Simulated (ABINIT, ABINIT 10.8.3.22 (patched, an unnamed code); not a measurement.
## Quasiparticle gap of AlGaN2 (P3m1) in ABINIT

Wanted: ground state, empty states, screening and self-energy for AlGaN2 (P3m1).

Program: ABINIT 10.8.3.22 (patched build). Level of theory: LDA and many-body steps on it, plane waves. Results are calculated unless marked as measured.

Most raw output is cut from this account.

**1. Starting point**

It takes space group P3m1 (No. 156, trigonal). Conventional cell: a = 3.145 Å, b = 3.145 Å, c = 5.097 Å, α = 90.00°, β = 90.00°, γ = 120.00°. Nearest to Al lie 4 N at 1.89 to 1.90 Å. Nearest to Ga lie 4 N at 1.93 to 1.96 Å. Nearest to N lie 3 Al at 1.90 Å and 1 Ga at 1.96 Å. Nearest to N lie 1 Al at 1.89 Å and 3 Ga at 1.93 Å. Farther neighbours and most contacts between anions are not listed.

The cell and positions are those that the Materials Project relaxed with its own functionals (PBE, PBE+U or r2SCAN), kept fixed.

**2. Ground state**

This step: ABINIT 10.8.3.22 (patched build); DFT, LDA, plane waves, norm-conserving pseudopotentials.

The ground-state density comes first.

Input file run.abi:

```
acell 3*1.0 Angstrom
rprim 
  3.145282644058 -0.000000000015 0.000000000000
  -1.572641322016 2.723894671844 0.000000000000
  0.000000000000 0.000000000000 5.096893730000
ntypat 3
znucl 13 31 7
natom 4
typat 1 2 3 3
xred 
  0.000000000000 0.000000000000 0.999263770000
  0.666666666667 0.333333333333 0.497174210000
  0.666666666667 0.333333333333 0.111803640000
  0.000000000000 0.000000000000 0.628158390000
pp_dirpath "pseudos"
pseudos "Al.upf, Ga.upf, N.upf"
ecut 36
ngkpt 6 6 4
nshiftk 1
shiftk 0 0 0
kptopt 1
chksymbreak 0
nband 19
occopt 1
tolvrs 1e-10
nstep 60
prtwf 0
optforces 0
optstress 0
indata_prefix "in"
outdata_prefix "out"
tmpdata_prefix "tmp"
```

Run with:

```sh
abinit run.abi > log
```

Wall time 89 s (1 MPI rank of Arm Neoverse N1, shared host); peak memory 0.09 GiB.

This step gave:

```yaml
total_energy: -2710.6832 eV
gap: 2.921 eV
k_of_the_valence_top: 0, 0, 0
k_of_the_conduction_bottom: 0, 0, 0
least_direct_gap: 2.921 eV
```

The gap is direct, at Γ.

**3. Bands along the symmetry lines**

Levels along a band path, at the cheap level, show where the edges lie and whether the meshes to come will hold them.

Input file run.abi:

```
acell 3*1.0 Angstrom
rprim 
  3.145282644058 -0.000000000015 0.000000000000
  -1.572641322016 2.723894671844 0.000000000000
  0.000000000000 0.000000000000 5.096893730000
ntypat 3
znucl 13 31 7
natom 4
typat 1 2 3 3
xred 
  0.000000000000 0.000000000000 0.999263770000
  0.666666666667 0.333333333333 0.497174210000
  0.666666666667 0.333333333333 0.111803640000
  0.000000000000 0.000000000000 0.628158390000
pp_dirpath "pseudos"
pseudos "Al.upf, Ga.upf, N.upf"
ecut 36
iscf -2
irdden 1
kptopt 0
nkpt 75
kpt 
  0.00000000 0.00000000 0.00000000
  0.06250000 0.00000000 0.00000000
  0.12500000 0.00000000 0.00000000
  0.18750000 0.00000000 0.00000000
  0.25000000 0.00000000 0.00000000
  0.31250000 0.00000000 0.00000000
  0.37500000 0.00000000 0.00000000
  0.43750000 0.00000000 0.00000000
  0.50000000 0.00000000 0.00000000
  0.47916667 0.04166667 0.00000000
  0.45833333 0.08333333 0.00000000
  0.43750000 0.12500000 0.00000000
  0.41666666 0.16666666 0.00000000
  0.39583333 0.20833333 0.00000000
  0.37500000 0.25000000 0.00000000
  0.35416666 0.29166666 0.00000000
  0.33333333 0.33333333 0.00000000
  0.29166666 0.29166666 0.00000000
  0.25000000 0.25000000 0.00000000
  0.20833333 0.20833333 0.00000000
  0.16666666 0.16666666 0.00000000
  0.12500000 0.12500000 0.00000000
  0.08333333 0.08333333 0.00000000
  0.04166667 0.04166667 0.00000000
  0.00000000 0.00000000 0.00000000
  0.00000000 0.00000000 0.06250000
  0.00000000 0.00000000 0.12500000
  0.00000000 0.00000000 0.18750000
  0.00000000 0.00000000 0.25000000
  0.00000000 0.00000000 0.31250000
  0.00000000 0.00000000 0.37500000
  0.00000000 0.00000000 0.43750000
  0.00000000 0.00000000 0.50000000
  0.06250000 0.00000000 0.50000000
  0.12500000 0.00000000 0.50000000
  0.18750000 0.00000000 0.50000000
  0.25000000 0.00000000 0.50000000
  0.31250000 0.00000000 0.50000000
  0.37500000 0.00000000 0.50000000
  0.43750000 0.00000000 0.50000000
  0.50000000 0.00000000 0.50000000
  0.47916667 0.04166667 0.50000000
  0.45833333 0.08333333 0.50000000
  0.43750000 0.12500000 0.50000000
  0.41666666 0.16666666 0.50000000
  0.39583333 0.20833333 0.50000000
  0.37500000 0.25000000 0.50000000
  0.35416666 0.29166666 0.50000000
  0.33333333 0.33333333 0.50000000
  0.29166666 0.29166666 0.50000000
  0.25000000 0.25000000 0.50000000
  0.20833333 0.20833333 0.50000000
  0.16666666 0.16666666 0.50000000
  0.12500000 0.12500000 0.50000000
  0.08333333 0.08333333 0.50000000
  0.04166667 0.04166667 0.50000000
  0.00000000 0.00000000 0.50000000
  0.50000000 0.00000000 0.50000000
  0.50000000 0.00000000 0.43750000
  0.50000000 0.00000000 0.37500000
  0.50000000 0.00000000 0.31250000
  0.50000000 0.00000000 0.25000000
  0.50000000 0.00000000 0.18750000
  0.50000000 0.00000000 0.12500000
  0.50000000 0.00000000 0.06250000
  0.50000000 0.00000000 0.00000000
  0.33333333 0.33333333 0.50000000
  0.33333333 0.33333333 0.43750000
  0.33333333 0.33333333 0.37500000
  0.33333333 0.33333333 0.31250000
  0.33333333 0.33333333 0.25000000
  0.33333333 0.33333333 0.18750000
  0.33333333 0.33333333 0.12500000
  0.33333333 0.33333333 0.06250000
  0.33333333 0.33333333 0.00000000
istwfk *1
nband 20
nbdbuf 2
tolwfr 1e-08
nstep 40
prtwf 0
prtvol 0
indata_prefix "in"
outdata_prefix "out"
tmpdata_prefix "tmp"
```

Run with:

```sh
abinit run.abi > log
```

Run time: 2.3 min. Hardware: 1 MPI rank; peak memory 0.13 GiB.

Numbers from this step:

| Property | Result |
| --- | --- |
| gap | 2.921 eV |
| k of the valence top | 0, 0, 0 |
| k of the conduction bottom | 0, 0, 0 |
| least direct gap | 2.921 eV |

The gap is 2.921 eV, as in the run before at this level.

The electronic bands at the labelled points (eV, zero at the top of the highest filled band):

| point | band 10 | band 11 | band 12 | band 13 | band 14 | band 15 | band 16 | band 17 |
| --- | --- | --- | --- | --- | --- | --- | --- | --- |
| Γ | -1.09 | -0.11 | 0.00 | 0.00 | 2.92 | 5.48 | 9.58 | 10.40 |
| halfway | -2.68 | -1.84 | -0.64 | -0.45 | 5.07 | 6.59 | 7.84 | 8.84 |
| M | -3.88 | -2.46 | -2.11 | -0.86 | 5.13 | 5.78 | 6.71 | 9.63 |
| halfway | -3.72 | -3.35 | -2.21 | -1.74 | 5.34 | 6.79 | 7.41 | 9.02 |
| K | -4.06 | -2.92 | -2.67 | -2.62 | 4.90 | 8.13 | 8.22 | 8.69 |
| halfway | -3.53 | -2.08 | -1.01 | -0.78 | 5.69 | 7.16 | 7.62 | 8.34 |
| Γ | -1.09 | -0.11 | 0.00 | 0.00 | 2.92 | 5.48 | 9.58 | 10.40 |
| halfway | -1.00 | -1.00 | -0.10 | -0.10 | 3.92 | 5.61 | 9.22 | 10.38 |
| A | -0.89 | -0.89 | -0.22 | -0.22 | 4.88 | 5.64 | 8.83 | 9.51 |
| halfway | -2.01 | -1.77 | -1.37 | -1.01 | 5.59 | 5.94 | 7.87 | 9.01 |
| L | -1.95 | -1.84 | -1.64 | -1.43 | 4.46 | 5.02 | 7.66 | 8.93 |
| halfway | -3.08 | -2.99 | -1.43 | -1.21 | 5.31 | 5.93 | 7.93 | 8.84 |
| H | -4.22 | -3.97 | -1.30 | -1.11 | 6.48 | 6.87 | 7.19 | 7.56 |
| halfway | -2.14 | -1.89 | -1.65 | -1.48 | 5.87 | 6.23 | 8.14 | 8.75 |
| A | -0.89 | -0.89 | -0.22 | -0.22 | 4.88 | 5.64 | 8.83 | 9.51 |
| jump to L | -1.95 | -1.84 | -1.64 | -1.43 | 4.46 | 5.02 | 7.66 | 8.93 |
| halfway | -3.02 | -2.27 | -1.53 | -1.14 | 4.48 | 5.53 | 7.60 | 9.12 |
| M | -3.88 | -2.46 | -2.11 | -0.86 | 5.13 | 5.78 | 6.71 | 9.63 |
| jump to H | -4.22 | -3.97 | -1.30 | -1.11 | 6.48 | 6.87 | 7.19 | 7.56 |
| halfway | -4.64 | -3.13 | -1.96 | -1.89 | 5.69 | 7.37 | 7.89 | 8.07 |
| K | -4.06 | -2.92 | -2.67 | -2.62 | 4.90 | 8.13 | 8.22 | 8.69 |

**4. Empty states on the mesh, 3×3×2 mesh, 91 bands**

The sums over transitions need many empty states on a uniform mesh; this step solves for them.

Input file run.abi:

```
acell 3*1.0 Angstrom
rprim 
  3.145282644058 -0.000000000015 0.000000000000
  -1.572641322016 2.723894671844 0.000000000000
  0.000000000000 0.000000000000 5.096893730000
ntypat 3
znucl 13 31 7
natom 4
typat 1 2 3 3
xred 
  0.000000000000 0.000000000000 0.999263770000
  0.666666666667 0.333333333333 0.497174210000
  0.666666666667 0.333333333333 0.111803640000
  0.000000000000 0.000000000000 0.628158390000
pp_dirpath "pseudos"
pseudos "Al.upf, Ga.upf, N.upf"
ecut 36
ngkpt 3 3 2
nshiftk 1
shiftk 0 0 0
kptopt 1
chksymbreak 0
iscf -2
irdden 1
istwfk *1
nband 91
nbdbuf 8
tolwfr 1e-09
nstep 60
prtvol 0
indata_prefix "in"
outdata_prefix "out"
tmpdata_prefix "tmp"
```

Run with:

```sh
abinit run.abi > log
```

Elapsed: 68 s, on 1 MPI rank; peak memory 0.09 GiB.

Numbers from this step:

| Property | Result |
| --- | --- |
| gap | 2.921 eV |
| k of the valence top | 0, 0, 0 |
| k of the conduction bottom | 0, 0, 0 |
| least direct gap | 2.921 eV |
| k points computed | 6 |
| lowest point of the top converged band, above the valence top | 69.1390 eV |

On this mesh the gap is 2.921 eV.

**5. Screening, 3×3×2 mesh, 83 bands, screening to 176.9 eV**

The RPA dielectric matrix is built and inverted for each q.

This step: RPA screening on LDA, plane waves, norm-conserving pseudopotentials.

Edit run.abi of step 4 so:

```diff
@@ -22,10 +22,11 @@
 chksymbreak 0
-iscf -2
-irdden 1
 istwfk *1
-nband 91
-nbdbuf 8
-tolwfr 1e-09
-nstep 60
-prtvol 0
+occopt 1
+irdwfk 1
+optdriver 3
+nband 83
+ecuteps 6.5
+inclvkb 2
+awtr 1
+symchi 1
 indata_prefix "in"
```

Run with:

```sh
abinit run.abi > log
```

Elapsed: 46 s, on 1 MPI rank; peak memory 0.21 GiB.

Numbers from this step:

| Quantity | Value |
| --- | --- |
| ε∞ with local fields, on this mesh, along the program's q direction | 6.581 |
| the same without local fields | 7.168 |
| plasma frequency | 28.65 eV |
| plane waves in the screening matrix | 245 |

Local fields lower ε∞ by 8 %. On a Γ-centred mesh this coarse the value itself is usually too large, while a short band sum pulls it down.

**6. Self-energy, 3×3×2 mesh, 83 bands, screening to 176.9 eV**

The self-energy is evaluated for the states that the input lists, and the levels follow from it, in one-shot runs by the linearised quasiparticle equation.

This step: G0W0 on LDA, plane waves, norm-conserving pseudopotentials.

Edit run.abi of step 5 so:

```diff
@@ -25,8 +25,15 @@
 irdwfk 1
-optdriver 3
+optdriver 4
 nband 83
+gwcalctyp 0
+ecutsigx 36
+symsigma 1
+nkptgw 1
+kptgw 
+  0.0000000000 0.0000000000 0.0000000000
+bdgw 
+  12 15
 ecuteps 6.5
-inclvkb 2
-awtr 1
-symchi 1
+irdscr 1
+ppmodel 1
 indata_prefix "in"
```

Run with:

```sh
abinit run.abi > log
```

Wall time 14 s (1 MPI rank); peak memory 0.22 GiB.

This step gave:

```
G0W0 gap on the points computed              : 3.803 eV
starting gap on the mesh                     : 2.921 eV
k of the valence top                         : 0, 0, 0
k of the conduction bottom                   : 0, 0, 0
Z at the valence top                         : 0.793
Z at the conduction bottom                   : 0.815
least direct G0W0 gap on the computed points : 3.803 eV
```

The gap on the mesh goes from 2.92 eV to 3.80 eV, a correction of +0.88 eV.

Limits: finite bands, cutoff and mesh; exchange with frozen shells missing; no spin-orbit coupling; coarse k mesh. v1 is the top filled band, c1 the lowest empty one. Levels before and after the correction, in eV, zero at the valence-band top of each column:

|  | conduction bottom | valence top |
| --- | --- | --- |
| Kohn-Sham | 2.92 | 0.00 |
| G0W0 | 3.80 | 0.00 |

|  | level | energy (eV) |
| --- | --- | --- |
| Kohn-Sham | Γ v2-v1 | 0.000 |
| Kohn-Sham | Γ c1 | 2.921 |
| Kohn-Sham | Γ c2 | 5.483 |
| G0W0 | Γ v2-v1 | 0.000 |
| G0W0 | Γ c1 | 3.803 |
| G0W0 | Γ c2 | 6.440 |

**7. Where the time went**

Times are wall times on 1 MPI rank of Arm Neoverse N1, shared host, good to a factor of about two.

| step | time | share | memory (GiB) |
| --- | --- | --- | --- |
| ground state | 89 s | 25 % | 0.09 |
| bands along the symmetry lines | 2.3 min | 38 % | 0.13 |
| empty states on the mesh | 68 s | 19 % | 0.09 |
| screening | 46 s | 13 % | 0.21 |
| self-energy | 14 s | 4 % | 0.22 |

**8. Summary of results**

- LDA gap: 2.92 eV, direct
- G0W0 gap on the mesh: 3.80 eV
- GW settings: 3×3×2 mesh, 83 bands, screening to 176.9 eV, Godby-Needs plasmon pole
- known limits: not at the basis limit; exchange with frozen shells missing; no spin-orbit coupling; coarse k mesh

G0W0 moves the gap on the mesh from 2.92 eV to 3.80 eV (+0.88 eV), with Z of 0.79 and 0.81 at the edges. Local fields lower the RPA ε∞ on this mesh from 7.17 to 6.58; a Γ-centred mesh this coarse tends to raise both, most where the direct gap is narrow, while a short band sum lowers them. Only 1 of the mesh's irreducible points was corrected, so a valley elsewhere could overtake. The dearest step here is «bands along the symmetry lines». Bands and cutoff are finite, so the gap is not at the basis limit. The miss can reach some tenths of an eV and take either sign; the mesh is an error of its own. In the G0W0 run levels were corrected at 1 k point alone, so a gap called «on the mesh» is the least over those, and an edge elsewhere would be missed. The 3×3×2 mesh is coarse for this cell, which bears on the long-range parts of exchange and screening. The norm-conserving file of at least one element keeps a d shell over frozen s and p shells of the same row. Exchange with those shells is missing from the self-energy, an error of 0.3 to 0.9 eV in cases checked, whose sign depends on which edge lies on those atoms. The many-body steps are scalar-relativistic: spin-orbit coupling is not in them.

[Paths, hosts, dates, memory and timing lines, banners, echoed tables and standing remarks are left out of the program output.]

[Logs are printed without paths, hosts, clocks, repeated set-up lines and the standing remarks that a program may print on its own settings, such as how far it seeks lower states.]

[Runs of the session that timed out or met a known fault of the program may be left out.]

[Hosts, paths, dates, database ids (printed as entryN), source tags and the programs' standing remarks are cut or masked in the printed files.]

[G0W0 gaps are taken among the corrected bands and points alone; a level outside them can change the order at an edge.]

[Where the unnamed code stands beside ABINIT at settings called matched, ABINIT's density can come from a denser mesh and the files from another edition; pairs whose starting gaps differed by over 0.03 eV were left out, so agreement reads better than it is.]
